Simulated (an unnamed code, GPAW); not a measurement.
# A 6-layer slab of Cd(0001) in an electric field, part 2 of 2

How does a 6-layer slab of Cd(0001) screen a perpendicular field?

GPAW 26.7.0 and the unnamed code; unnamed-code plane waves; slab in vacuum with a dipole correction, relaxation (the session's first sound run).

So far, upper work function (eV): step 2 (relaxation) 3.82.

### Step 3. Plane waves, PBE

With the geometry fixed, the planar mean of the potential gives the vacuum level on each side.

This step: GPAW, PAW setups; slab in vacuum (GPAW 26.7.0).

Input file run.py:

```python
import json
import numpy as np
from ase import Atoms
from gpaw import GPAW, PW

slab = Atoms(
    ['Cd', 'Cd', 'Cd', 'Cd', 'Cd', 'Cd'],
    positions=[
        [2.98000, 1.72050, 9.00000],
        [0.00000, 0.00000, 11.81014],
        [2.98000, 1.72050, 14.62028],
        [0.00000, 0.00000, 17.58126],
        [2.98000, 1.72050, 20.55027],
        [0.00000, 0.00000, 23.47290]],
    cell=[[2.98, 0.0, 0.0], [1.49, 2.58076, 0.0], [0.0, 0.0, 32.0507]],
    pbc=[True, True, False])

slab.calc = GPAW(mode=PW(400), xc='PBE', kpts={'size': (12, 12, 1), 'gamma': True},
                 occupations={'name': 'fermi-dirac', 'width': 0.1}, nbands='160%',
                 convergence={'density': 1e-05}, maxiter=200,
                 poissonsolver={'dipolelayer': 'xy'},
                 symmetry={'tolerance': 1e-3}, txt='slab.txt')
result = {}
energy = slab.get_potential_energy()
fermi = slab.calc.get_fermi_level()
v = slab.calc.get_electrostatic_potential().mean((0, 1)) - fermi
n = slab.calc.get_pseudo_density().mean((0, 1))
L = slab.cell[2, 2]
z = np.arange(len(v)) * L / len(v)
low, high = slab.positions[:, 2].min(), slab.positions[:, 2].max()
below, above = np.interp([low - 6.8, high + 6.8], z, v)
slopes = [np.interp(x, z, np.gradient(v, z)) for x in (low - 6.8, high + 6.8)]
eps = np.array([[slab.calc.get_eigenvalues(k, s) for k in range(len(slab.calc.get_ibz_k_points()))]
                for s in range(slab.calc.get_number_of_spins())]) - fermi
top, bottom = eps[eps < 0].max(), eps[eps > 0].min()
dipole = slab.get_dipole_moment()[2]
print(f'energy {energy:.4f} eV, Fermi level {fermi:.4f} eV, dipole {dipole:.5f} e A')
print(f'potential 6.8 A off the faces, from the Fermi level: lower {below:.4f} eV, upper {above:.4f} eV')
print(f'slope of the potential there: lower {slopes[0]:.5f}, upper {slopes[1]:.5f} eV/A')
print(f'nearest levels on the mesh: {top:.4f} and {bottom:.4f} eV')
print('magnetic moment', round(slab.get_magnetic_moment(), 3))
result.update(energy=energy, fermi=fermi, dipole=dipole, below=below, above=above, slopes=slopes, edges=[top, bottom],
              z=z.tolist(), v=v.tolist(), n=n.tolist(), positions=slab.positions.tolist(),
              forces=slab.get_forces(apply_constraint=False).tolist(), moments=slab.get_magnetic_moments().tolist())
json.dump(result, open('result.json', 'w'))
```

Run with:

```console
OMP_NUM_THREADS=1 OPENBLAS_NUM_THREADS=1 python run.py
```

The program printed:

```text
energy -4.8723 eV, Fermi level 2.2626 eV, dipole -0.00112 e A
potential 6.8 A off the faces, from the Fermi level: lower 3.8349 eV, upper 3.8376 eV
slope of the potential there: lower -0.00011, upper -0.00004 eV/A
nearest levels on the mesh: -0.0832 and 0.0231 eV
magnetic moment 0.0
```

This step gave:

```
dipole along the normal                    : -0.001125 e·Å
levels nearest the Fermi level on the mesh : -0.08323, 0.02313 eV from the Fermi level
upper work function                        : 3.838 eV
lower work function                        : 3.835 eV
```

The electrostatic potential energy of an electron (without an applied field's), less the Fermi level, planar mean oscillates, so the rows of the table below give means over windows of 2.88 Å about each position, cut where the curve ends. Its maxima inside the range that stand out by 2 % of the span (Å: eV): 10.4: 1.12, 13.2: 1.10, 16.1: 1.65, 19.0: 1.67, 22.0: 1.59. Its minima: 9.0: -22.3, 11.9: -22.4, 14.6: -22.5, 17.6: -22.3, 20.5: -22.3, 23.5: -22.2.

Table of electrostatic potential energy of an electron (without an applied field's), less the Fermi level, planar mean by z; means over each step:

```csv
z (Å),"electrostatic potential energy of an electron (without an applied field's), less the Fermi level, planar mean (eV)"
1.44,3.84
4.32,3.83
7.20,1.07
10.08,-7.93
12.96,-8.07
15.84,-6.88
18.72,-6.88
21.60,-7.16
24.48,-5.14
27.36,3.82
30.24,3.84
```

The pseudo valence density, planar mean oscillates, so the rows of the table below give means over windows of 2.99 Å about each position, cut where the curve ends. Its maxima inside the range that stand out by 2 % of the span (Å: e/Å³): 9.0: 1.52, 11.8: 1.50, 14.5: 1.46, 17.5: 1.50, 20.5: 1.51, 23.5: 1.52. Its minima: 10.5: 0.108, 13.2: 0.107, 16.0: 0.0903, 19.0: 0.0883, 22.0: 0.0922.

Table of pseudo valence density, planar mean by z; means over each step:

```csv
z (Å),"pseudo valence density, planar mean (e/Å³)"
4.49,1.3e-4
7.48,0.247
10.46,0.607
13.46,0.591
16.45,0.531
19.44,0.528
22.43,0.539
25.42,0.0885
28.41,5.0e-5
```

Force by atom:

```csv
atom,x (eV/Å),y (eV/Å),z (eV/Å),size
Cd1,0.000,0.000,-0.099,0.099
Cd2,0.000,0.000,-0.018,0.018
Cd3,0.000,0.000,0.124,0.124
Cd4,0.000,0.000,0.001,0.001
Cd5,0.000,0.000,0.005,0.005
Cd6,0.000,0.000,-0.010,0.010
```

The potential is flat to 1.1e-4 eV/Å where it is read, so the vacuum is wide enough. The geometry is the other program's minimum; here the largest force on a free atom is 0.010 eV/Å.

### Step 4. Field on

A uniform field along the normal polarises the slab; the atoms stay fixed, so this is the electronic response alone.

Edit run.py of step 3 so:

```diff
@@ -4,2 +4,3 @@
 from gpaw import GPAW, PW
+from gpaw.external import ConstantElectricField
 
@@ -21,2 +22,3 @@
                  poissonsolver={'dipolelayer': 'xy'},
+                 external=ConstantElectricField(-0.2, [0, 0, 1]),
                  symmetry={'tolerance': 1e-3}, txt='slab.txt')
```

The program printed:

```text
energy -4.8876 eV, Fermi level 2.2405 eV, dipole -0.15185 e A
potential 6.8 A off the faces, from the Fermi level: lower 2.1001 eV, upper 5.6734 eV
slope of the potential there: lower -0.00013, upper 0.00003 eV/A
nearest levels on the mesh: -0.0863 and 0.0230 eV
magnetic moment 0.0
```

Numbers from this step:

```yaml
dipole_along_the_normal: -0.1518 e·Å
levels_nearest_the_fermi_level_on_the_mesh: -0.08629, 0.02303 eV from the Fermi level
potential_below_the_slab_the_applied_field_s_own_ramp_left_out: 2.100 eV from the Fermi level
potential_above_the_slab_the_applied_field_s_own_ramp_left_out: 5.673 eV from the Fermi level
```

The electrostatic potential energy of an electron (without an applied field's), less the Fermi level, planar mean oscillates, so the rows of the table below give means over windows of 2.88 Å about each position, cut where the curve ends. Its maxima inside the range that stand out by 2 % of the span (Å: eV): 10.5: -0.00555, 13.2: 0.544, 16.1: 1.68, 19.1: 2.28, 22.0: 2.78, 29.6: 5.67. Its minima: 9.0: -23.7, 11.9: -23.3, 14.6: -22.8, 17.6: -22.0, 20.5: -21.4, 23.5: -20.7.

The electrostatic potential energy of an electron (without an applied field's), less the Fermi level, planar mean by z; means over each step:

```
z (Å)  electrostatic potential energy of an electron (without an applied field's), less the Fermi level, planar mean (eV)
 1.44                                                                                                                2.22
 4.32                                                                                                                2.10
 7.20                                                                                                              -0.591
10.08                                                                                                               -9.12
12.96                                                                                                               -8.69
15.84                                                                                                               -6.92
18.72                                                                                                               -6.34
21.60                                                                                                               -6.05
24.48                                                                                                               -3.49
27.36                                                                                                                5.65
30.24                                                                                                                5.67
```

Force by atom:

```
atom  x (eV/Å)  y (eV/Å)  z (eV/Å)   size
 Cd1     0.000     0.000    -0.102  0.102
 Cd2     0.000     0.000    -0.015  0.015
 Cd3     0.000     0.000     0.122  0.122
 Cd4     0.000     0.000    -0.001  0.001
 Cd5     0.000     0.000     0.007  0.007
 Cd6     0.000     0.000    -0.012  0.012
```

The dipole is now -0.152 e Å, against -0.0011 in the run without a field.

### Step 5. In a field

Edit run.py of step 4 so:

```diff
@@ -22,3 +22,3 @@
                  poissonsolver={'dipolelayer': 'xy'},
-                 external=ConstantElectricField(-0.2, [0, 0, 1]),
+                 external=ConstantElectricField(-0.1, [0, 0, 1]),
                  symmetry={'tolerance': 1e-3}, txt='slab.txt')
```

The program printed:

```text
energy -4.8762 eV, Fermi level 2.2523 eV, dipole -0.07592 e A
potential 6.8 A off the faces, from the Fermi level: lower 2.9662 eV, upper 4.7532 eV
slope of the potential there: lower -0.00014, upper 0.00001 eV/A
nearest levels on the mesh: -0.0847 and 0.0230 eV
magnetic moment 0.0
```

Numbers from this step:

| Quantity | Value |
| --- | --- |
| dipole along the normal | -0.07592 e·Å |
| levels nearest the Fermi level on the mesh | -0.08471, 0.02301 eV from the Fermi level |
| potential below the slab, the applied field's own ramp left out | 2.966 eV from the Fermi level |
| potential above the slab, the applied field's own ramp left out | 4.753 eV from the Fermi level |

The electrostatic potential energy of an electron (without an applied field's), less the Fermi level, planar mean oscillates, so the rows of the table below give means over windows of 2.88 Å about each position, cut where the curve ends. Its maxima inside the range that stand out by 2 % of the span (Å: eV): 10.4: 0.558, 13.2: 0.822, 16.1: 1.67, 19.1: 1.98, 22.0: 2.18, 29.6: 4.75. Its minima: 9.0: -23.0, 11.9: -22.8, 14.6: -22.7, 17.6: -22.2, 20.5: -21.9, 23.5: -21.5.

The electrostatic potential energy of an electron (without an applied field's), less the Fermi level, planar mean by z; means over each step:

| z (Å) | electrostatic potential energy of an electron (without an applied field's), less the Fermi level, planar mean (eV) |
| --- | --- |
| 1.44 | 3.02 |
| 4.32 | 2.96 |
| 7.20 | 0.238 |
| 10.08 | -8.53 |
| 12.96 | -8.38 |
| 15.84 | -6.90 |
| 18.72 | -6.61 |
| 21.60 | -6.60 |
| 24.48 | -4.32 |
| 27.36 | 4.73 |
| 30.24 | 4.75 |

Force by atom:

```
atom  x (eV/Å)  y (eV/Å)  z (eV/Å)   size
 Cd1     0.000     0.000    -0.100  0.100
 Cd2     0.000     0.000    -0.016  0.016
 Cd3     0.000     0.000     0.123  0.123
 Cd4     0.000     0.000     0.000  0.000
 Cd5     0.000     0.000     0.005  0.005
 Cd6     0.000     0.000    -0.012  0.012
```

The dipole is now -0.0759 e Å, against -0.0011 in the run without a field.

### Step 6. In a field

Edit run.py of step 5 so:

```diff
@@ -22,3 +22,3 @@
                  poissonsolver={'dipolelayer': 'xy'},
-                 external=ConstantElectricField(-0.1, [0, 0, 1]),
+                 external=ConstantElectricField(-0.05, [0, 0, 1]),
                  symmetry={'tolerance': 1e-3}, txt='slab.txt')
```

The program printed:

```text
energy -4.8733 eV, Fermi level 2.2575 eV, dipole -0.03803 e A
potential 6.8 A off the faces, from the Fermi level: lower 3.4003 eV, upper 4.2957 eV
slope of the potential there: lower -0.00015, upper 0.00001 eV/A
nearest levels on the mesh: -0.0839 and 0.0231 eV
magnetic moment 0.0
```

### Step 7. Field on

Edit run.py of step 6 so:

```diff
@@ -22,3 +22,3 @@
                  poissonsolver={'dipolelayer': 'xy'},
-                 external=ConstantElectricField(-0.05, [0, 0, 1]),
+                 external=ConstantElectricField(0.05, [0, 0, 1]),
                  symmetry={'tolerance': 1e-3}, txt='slab.txt')
```

The program printed:

```text
energy -4.8732 eV, Fermi level 2.2670 eV, dipole 0.03781 e A
potential 6.8 A off the faces, from the Fermi level: lower 4.2708 eV, upper 3.3817 eV
slope of the potential there: lower -0.00014, upper -0.00001 eV/A
nearest levels on the mesh: -0.0826 and 0.0232 eV
magnetic moment 0.0
```

The electrostatic potential energy of an electron (without an applied field's), less the Fermi level, planar mean oscillates, so the rows of the table below give means over windows of 2.88 Å about each position, cut where the curve ends. Its maxima inside the range that stand out by 2 % of the span (Å: eV): 10.4: 1.41, 13.2: 1.24, 16.1: 1.65, 19.0: 1.52, 22.0: 1.29. Its minima: 9.0: -22.0, 11.9: -22.2, 14.6: -22.5, 17.6: -22.4, 20.5: -22.6, 23.5: -22.6.

The electrostatic potential energy of an electron (without an applied field's), less the Fermi level, planar mean by z; means over each step:

```
z (Å)  electrostatic potential energy of an electron (without an applied field's), less the Fermi level, planar mean (eV)
 1.44                                                                                                                4.24
 4.32                                                                                                                4.27
 7.20                                                                                                                1.48
10.08                                                                                                               -7.64
12.96                                                                                                               -7.92
15.84                                                                                                               -6.87
18.72                                                                                                               -7.01
21.60                                                                                                               -7.44
24.48                                                                                                               -5.56
27.36                                                                                                                3.37
30.24                                                                                                                3.38
```

### Step 8. Field on

Edit run.py of step 7 so:

```diff
@@ -22,3 +22,3 @@
                  poissonsolver={'dipolelayer': 'xy'},
-                 external=ConstantElectricField(0.05, [0, 0, 1]),
+                 external=ConstantElectricField(0.1, [0, 0, 1]),
                  symmetry={'tolerance': 1e-3}, txt='slab.txt')
```

The program printed:

```text
energy -4.8760 eV, Fermi level 2.2713 eV, dipole 0.07577 e A
potential 6.8 A off the faces, from the Fermi level: lower 4.7079 eV, upper 2.9255 eV
slope of the potential there: lower -0.00016, upper -0.00002 eV/A
nearest levels on the mesh: -0.0820 and 0.0232 eV
magnetic moment 0.0
```

The dipole is now 0.0758 e Å, against -0.0011 in the run without a field.

### Step 9. Field on

Edit run.py of step 8 so:

```diff
@@ -22,3 +22,3 @@
                  poissonsolver={'dipolelayer': 'xy'},
-                 external=ConstantElectricField(0.1, [0, 0, 1]),
+                 external=ConstantElectricField(0.2, [0, 0, 1]),
                  symmetry={'tolerance': 1e-3}, txt='slab.txt')
```

The program printed:

```text
energy -4.8873 eV, Fermi level 2.2785 eV, dipole 0.15164 e A
potential 6.8 A off the faces, from the Fermi level: lower 5.5843 eV, upper 2.0169 eV
slope of the potential there: lower -0.00018, upper -0.00003 eV/A
nearest levels on the mesh: -0.0809 and 0.0235 eV
magnetic moment 0.0
```

The dipole is now 0.152 e Å, against -0.0011 in the run without a field.

### Step 10. In a field

Edit run.py of step 9 so:

```diff
@@ -22,3 +22,3 @@
                  poissonsolver={'dipolelayer': 'xy'},
-                 external=ConstantElectricField(0.2, [0, 0, 1]),
+                 external=ConstantElectricField(0.3, [0, 0, 1]),
                  symmetry={'tolerance': 1e-3}, txt='slab.txt')
```

The program printed:

```text
energy -4.9062 eV, Fermi level 2.2844 eV, dipole 0.22753 e A
potential 6.8 A off the faces, from the Fermi level: lower 6.4641 eV, upper 1.1111 eV
slope of the potential there: lower -0.00021, upper -0.00005 eV/A
nearest levels on the mesh: -0.0801 and 0.0238 eV
magnetic moment 0.0
```

The dipole is now 0.228 e Å, against -0.0011 in the run without a field.

### Step 11. The series

The members are put on one axis.

This step: induced dipole against applied field (GPAW 26.7.0).

The dipole along the normal by field:

| field (V/Å) | dipole along the normal (e·Å) |
| --- | --- |
| -0.200 | -0.152 |
| -0.100 | -0.0759 |
| -0.050 | -0.0380 |
| 0.000 | -0.00112 |
| 0.050 | 0.0378 |
| 0.100 | 0.0758 |
| 0.200 | 0.152 |
| 0.300 | 0.228 |

### Step 12. Summary of results

```json
{"work function, both faces": "3.84 eV", "dipole along the normal": "-0.0011 e Å, near the numerical noise", "induced dipole per field": "0.759 e Å per V/Å", "out-of-plane polarisability per area, α/(ε0 A)": "17.9 Å"}
```

**Reading.** The field induces 0.759 e Å per V/Å, a polarisable thickness α/(ε0 A) of 17.9 Å beside 14.5 Å between the outermost nuclei. A perfect conductor would give the distance between its two image planes; a dielectric of thickness t gives t(1 - 1/ε). The measured value for polycrystalline Cd, which weights the faces of low work function, is 4.08 eV (as compiled in "Anisotropic work function of elemental crystals", 2019, arxiv:1902.07811); the relaxed upper face lies 0.24 eV under it with PBE. Measured work functions scatter by a tenth of an eV or more between methods. The induced dipole is linear in the field over this range. The small printed dipole stands for a step of 26 meV from the lower to the upper face, and the probes find 2.7 meV; values this small are near the numerical noise of both. The in-plane lattice was kept as typed, which isn't the functional's own and leaves some strain; spin-orbit coupling and temperature are left out.

[Logs are printed without paths, hosts, clocks, repeated set-up lines and the standing remarks that a program may print on its own settings, such as how far it seeks lower states.]

[Hosts, paths, dates, database ids (printed as entryN), source tags and the programs' standing remarks are cut or masked in the printed files.]
